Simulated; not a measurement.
# Angle-resolved view of monolayer T-CdI2, part 2 of 3

How far below the vacuum do the levels of monolayer T-CdI2 lie, and where along the normal do they sit? Spin–orbit coupling is left out of the bands unless a step names it.

DFT, LDA, plane-wave PAW, default files, scalar-relativistic (the session's first sound run).

So far, gap on the k-mesh (eV): step 2 (the crystal that the slab is cut from) 2.21.

### 4. Bands by layer (continued)

Maxima picked by a test of local sharpness, so broad peaks and shoulders can be missing; peaks within 0.45 eV of a curve's cut are left out. Valence peaks, by row:

```
photon energy (eV)  binding energy (eV)  height (% of the maximum within 13 eV)  main shell  its share (%)
              21.2                 7.35                                    53.8       Cd 4d          94.36
              21.2                 3.75                                   20.93        I 5p          95.76
              21.2                  2.6                                   34.05        I 5p          98.16
              21.2                 1.95                                   47.45        I 5p          98.69
              21.2                 1.45                                    64.1        I 5p          99.04
              21.2               0.5503                                     100        I 5p          98.85
               100                11.55                                   27.43        I 5s          92.52
               100                 7.35                                     100       Cd 4d          97.57
               100                 3.75                                   10.78        I 5p          59.44
               100                 2.65                                   12.28        I 5p          86.92
               100                 1.45                                   21.52        I 5p          94.27
               100               0.5003                                   33.88        I 5p          93.21
              1487                11.55                                   12.93        I 5s           84.7
              1487                 7.35                                     100       Cd 4d          98.67
              1487                  3.8                                   7.806        I 5p          58.45
              1487                 2.65                                   9.013        I 5p          84.81
              1487                 1.45                                   15.65        I 5p          92.87
              1487               0.5003                                   24.86        I 5p             91
              5950                11.55                                    63.3        I 5s           95.8
              5950                 7.35                                     100       Cd 4d          93.87
              5950                 3.75                                   27.53        I 5p          62.47
              5950                 2.65                                   31.26        I 5p          91.65
              5950                 1.95                                   42.18        I 5p          95.27
              5950                 1.45                                   56.37        I 5p          96.63
              5950               0.5503                                   87.48        I 5p          96.96
              9252                11.55                                   91.14        I 5s          97.25
              9252                 7.35                                   74.98       Cd 4d          89.14
              9252                 3.75                                    33.6        I 5p          58.94
              9252                 2.65                                   35.97        I 5p           91.7
              9252                 1.95                                    48.4        I 5p          95.58
              9252                 1.45                                   64.75        I 5p          96.86
              9252               0.5503                                     100        I 5p          97.65
```

From the valence-band maximum. The planar mean, electrostatic potential by z:

z (Å), planar mean, electrostatic potential (eV) and a bar from the least value:
```
      0.0       6.54 ##############################
      0.5       6.54 ##############################
      1.0       6.54 ##############################
      1.5       6.54 ##############################
      2.0       6.54 ##############################
      2.5       6.54 ##############################
      3.0       6.54 ##############################
      3.5       6.53 ##############################
      4.0       6.53 ##############################
      4.5       6.53 ##############################
      5.0       6.51 ##############################
      5.5       6.42 ##############################
      6.0       6.03 ############################
      6.5       4.30 ######################
      7.0       0.52 #########
      7.5       0.24 ########
      8.0      -1.05 ####
      8.5      -1.53 ##
      9.0      -2.23 
      9.5      -2.04 #
     10.0      -1.56 ##
     10.5      -0.80 #####
     11.0       0.20 ########
     11.5       0.88 ###########
     12.0       4.77 ########################
     12.5       6.14 #############################
     13.0       6.45 ##############################
     13.5       6.52 ##############################
     14.0       6.53 ##############################
     14.5       6.53 ##############################
     15.0       6.54 ##############################
     15.5       6.54 ##############################
     16.0       6.54 ##############################
     16.5       6.54 ##############################
     17.0       6.54 ##############################
     17.5       6.54 ##############################
     18.0       6.54 ##############################
```

Window up to 7.4 eV. Shell moments, by row:

```
element  shell  occupied states an atom  centre of occupied part (eV)  rms width of occupied part (eV)  centre up to the window's top (eV)  rms width up to the window's top (eV)
      I     5s                    1.973                        -11.24                            1.554                              -11.05                                  2.253
      I     5p                    5.479                        -1.575                            1.454                              -1.151                                  2.041
     Cd     5s                   0.8427                        -4.986                            3.011                              -0.344                                  4.614
     Cd    5p*                   0.2629                        -2.186                            1.973                               6.061                                  1.666
     Cd     4d                     9.99                         -7.28                           0.9712                              -7.276                                 0.9969
```

The broadened DOS, unweighted empty DOS by E, zero at the valence-band maximum; read off at these points:

E (eV), broadened DOS, unweighted empty DOS (states/eV/cell) and a bar:
```
    1.500       0.00 
    1.750       0.00 
    2.000       0.03 
    2.250       0.19 #
    2.500       0.51 ###
    2.750       1.16 #######
    3.000       1.99 ############
    3.175       2.18 #############
    3.250       2.11 #############
    3.500       1.45 #########
    3.750       0.49 ###
    4.000       0.11 #
    4.250       0.10 #
    4.500       0.18 #
    4.750       0.66 ####
    5.000       1.32 ########
    5.250       1.13 #######
    5.500       1.38 ########
    5.750       2.96 ##################
    6.000       4.01 #########################
    6.250       4.77 #############################
    6.375       4.86 ##############################
    6.500       4.63 #############################
    6.750       4.60 ############################
```

Recipe: projected DOS times atomic cross section and asymmetry factor (unpolarised light, 60° from the beam), occupied states only, Fermi edge at 300 K, a Lorentzian width of 0.2 eV growing by 0.08 eV per eV of binding energy, and a resolution of 0.15 eV. Each atom is damped by exp[−depth/(λ cos θ)], θ = 75° from the normal, λ from the universal curve. Curves are cut 10 eV under the photon energy, above any shell that the free atom's threshold puts out of reach, or at the lower edge of the window: 10.5 eV at 21.2 eV, 14 eV at 100 eV, 14 eV at 1486.7 eV, 14 eV at 5950 eV and 14 eV at 9251.7 eV. A star in tables and legends marks shells that hold the states left over by the projection (1.0 % of the filled ones), a stand-in for orbitals that the files don't project on. Matrix elements of the solid and inelastic losses aren't modelled, nor non-dipole terms, which matter above 3 keV.

How the area divides among the shells (%):

```
shell  21.2 eV  100 eV  1486.7 eV  5950 eV  9251.7 eV
 I 5s      0.0    19.8       10.5     27.5       36.2
 I 5p     74.7    26.0       22.8     40.6       42.0
Cd 5s      0.0     1.0        0.8      2.2        2.8
Cd 4d     25.1    53.1       65.7     29.6       19.0
```

Regions along c: top from 10.5 to 14.9 Å, middle from 8.4 to 10.1 Å.

States with weight above 0.08 nearest the zero at K of the zone, within the window kept, -4.0 to 6.4 eV (levels that the program groups as degenerate share a row):

```
E (eV)  weight, total  weight, top  weight, middle
 -3.96           1.00         0.20            0.38
 -2.46           2.00         0.54            0.60
 -2.08           1.00         0.35            0.10
 -0.51           2.00         0.63            0.46
  3.29           1.00         0.27            0.36
  6.33           2.00         0.51            0.79
```

States with weight above 0.08 nearest the zero at Γ of the zone, within the window kept, -4.0 to 6.4 eV (levels that the program groups as degenerate share a row):

```
E (eV)  weight, total  weight, top  weight, middle
 -3.32           1.00         0.24            0.41
 -0.74           1.00         0.29            0.25
 -0.35           2.00         0.67            0.26
 -0.01           2.00         0.67            0.30
  2.85           1.00         0.22            0.35
  4.29           1.00         0.26            0.24
  6.11           1.00         0.27            0.06
  6.12           2.00         0.33            0.97
  6.13           1.00         0.37            0.06
```

States with weight above 0.08 nearest the zero at M of the zone, within the window kept, -4.0 to 6.4 eV (levels that the program groups as degenerate share a row):

```
E (eV)  weight, total  weight, top  weight, middle
 -4.03           1.00         0.22            0.37
 -3.02           1.00         0.29            0.23
 -1.51           1.00         0.29            0.22
 -1.50           1.00         0.30            0.27
 -0.36           1.00         0.28            0.29
 -0.15           1.00         0.36            0.11
  2.48           1.00         0.24            0.38
  5.05           1.00         0.28            0.23
  6.33           1.00         0.31            0.26
```

The largest force component on a free atom is 0.084 eV/Å. The relaxation held a dispersion term that this run leaves out, so the two needn't agree; the term doesn't enter the levels.

### 5. With PBEsol

This step: DFT, PBEsol, plane-wave PAW, default files, scalar-relativistic.

The run is repeated with PBEsol on the same cell, to see how much the levels hang on the functional.

input.yaml

```yaml
crystal:
  lattice:
    - [4.2440000002, 0.0, 0.0]
    - [-2.1220000001, 3.6754118138, 0.0]
    - [0.0, 0.0, 18.4185256]
  atoms:
    - { symbol: I, position: [0.3333333333, 0.6666666667, 0.5888002661] }
    - { symbol: Cd, position: [0.0, 0.0, 0.5] }
    - { symbol: I, position: [0.6666666667, 0.3333333333, 0.4111997339] }
kpoints:
  mp_grid: { grid: [6, 6, 1] }
scf:
  occupations: { method: fermi_dirac, width: 0.02 }
  n_extra_bands: 8
hamiltonian:
  xc: pbesol
  pseudopotentials: { kind: paw }
output:
  forces: true
  write_potential: true
  volumetric_format: []
  eigenstates:
    kpoints:
      - [0.33333333, 0.33333333, 0.0]
      - [0.31666667, 0.31666667, 0.0]
      - [0.3, 0.3, 0.0]
      - [0.28333333, 0.28333333, 0.0]
      - [0.26666667, 0.26666667, 0.0]
      - [0.25, 0.25, 0.0]
      # [... 40 more points ...]
      - [0.36666667, 0.26666667, 0.0]
      - [0.35, 0.3, 0.0]
    e_range: [-8.0, 6.0]
    unfold:
      supercell_matrix: [[1, 0, 0], [0, 1, 0], [0, 0, 1]]
      layers:
        axis: 3
        edges: [0.190026, 0.430399, 0.453599, 0.546401, 0.569601, 0.809974]
```

Launch:

```console
$ dft run input.yaml --threads 2 --pin off --max-ram 4096MiB --backend cpu --events-out ev --progress --plain --runs-dir out
```

It took 24 s on 2 threads of Arm Neoverse N1, shared host; peak memory 0.58 GiB; 46 s of CPU time.

This step gave:

```
free energy                                                         : -23050.2773 eV
Fermi energy                                                        : -0.4376 eV
gap on the k-mesh                                                   : 2.591 eV
ionisation potential, upper face                                    : 6.364 eV
upper vacuum level less the lowest empty level (Kohn–Sham affinity) : 3.773 eV
ionisation potential, lower face                                    : 6.364 eV
```

A(k,E), total over k along the path and E. Zero: valence-band maximum.

Ten even steps from '_' (0.0 eV⁻¹) to '@' (6.3 eV⁻¹), each cell a mean:
```
====--::::----::::++**####**####--++----::::::==--::--====++
______..::::--++==::::::..::--::..________________....______
________________..::..________..::::::..::::::::::__________
____________________..::::::::______________________________
____________________________________________________________
::::..::::::::......::......::::..::::..____________..::::::
________________________..______________..::::::::::..______
____________________________________________________________
____________________________________________________________
____________________________________________________________
____________________________________________________________
--::::::------====++++@@@@@@##++----==--==++++++++====--::--
..::::::--==--::--****------++****==::______________....::..
____..::::....--==..__________..::..::==++==++====--::..____
::::::::::==--..__________________..::____________..::--::::
++====::::..__________________________..::..________::::==++
____________..::::::::::::::::::::::..______::......________
::::::::::::..________________________::::::::....::::::::::
____________________________________________________________
____________________________________________________________
____________________________________________________________
____________________________________________________________
```
Columns: k along the path (Å⁻¹) from 0 to 2.34; rows upwards: E (eV) from -6.40 to 6.51.

Peaks of A(k,E) at the labelled points: for each region the eleven nearest the zero at most, each over 6 % of that point's highest, and the highest may be left out; weight and spread sum the levels within three half widths or 0.3 eV, so near peaks share levels. Peaks of the spectral function, the first 40 of 68 rows:

```
point  weight on  E (eV)  A (1/eV)  weight near the peak  rms spread of levels (eV)
    K      total   -3.92     6.288                     1                          0
    K      total   -2.46     12.77                     2                          0
    K      total   -2.08     6.503                     1                          0
    K      total    -0.5     12.57                     2                          0
    K      total    3.38     6.231                     1                          0
    K      total     6.4     12.39                     2                          0
    K        top   -3.92     1.295                 0.206                          0
    K        top   -2.46      3.46                  0.54                          0
    K        top   -2.08     2.243                 0.348                          0
    K        top    -0.5     3.946                 0.628                          0
    K        top    3.38     1.663                 0.267                          0
    K        top     6.4     3.155                 0.509                          0
    K     middle   -3.92     2.354                 0.375                          0
    K     middle   -2.46     3.827                 0.602                          0
    K     middle   -2.08     0.695                   0.1                          0
    K     middle    -0.5     2.897                 0.461                          0
    K     middle    3.38     2.281                 0.366                          0
    K     middle     6.4     4.934                 0.796                          0
    Γ      total   -3.28     6.299                     1                          0
    Γ      total   -0.74     6.487                     1                          0
    Γ      total   -0.36     12.97                     2                          0
    Γ      total   -0.02     13.05                     2                          0
    Γ      total       3     6.386                     1                          0
    Γ      total    4.36     6.402                     1                          0
    Γ      total    6.08     11.68                     4                      0.066
    Γ      total    6.16     14.77                     4                      0.066
    Γ        top   -3.28     1.531                 0.243                          0
    Γ        top   -0.74     1.917                 0.294                          0
    Γ        top   -0.36     4.363                 0.674                          0
    Γ        top   -0.02      4.38                 0.672                          0
    Γ        top       3     1.404                  0.22                          0
    Γ        top    4.36     1.664                  0.26                          0
    Γ        top    6.08     3.291                 0.927                      0.062
    Γ        top    6.16     2.792                 0.927                      0.062
    Γ     middle   -3.28     2.597                 0.413                          0
    Γ     middle   -0.74     1.598                 0.251                          0
    Γ     middle   -0.36     1.696                 0.258                          0
    Γ     middle   -0.02     2.005                 0.308                          0
    Γ     middle       3     2.221                 0.348                          0
    Γ     middle    4.36     1.564                 0.244                          0
```

(Part 2 of 3 ends here.)

[Logs are printed without paths, hosts, clocks, repeated set-up lines and the standing remarks that a program may print on its own settings, such as how far it seeks lower states.]

[Hosts, paths, dates, database ids (printed as entryN), source tags and the programs' standing remarks are cut or masked in the printed files.]

[Maps of the electrostatic potential energy from the program leave out the sawtooth potential of an applied field or a dipole correction, so their vacuum need not be flat; work functions include it.]
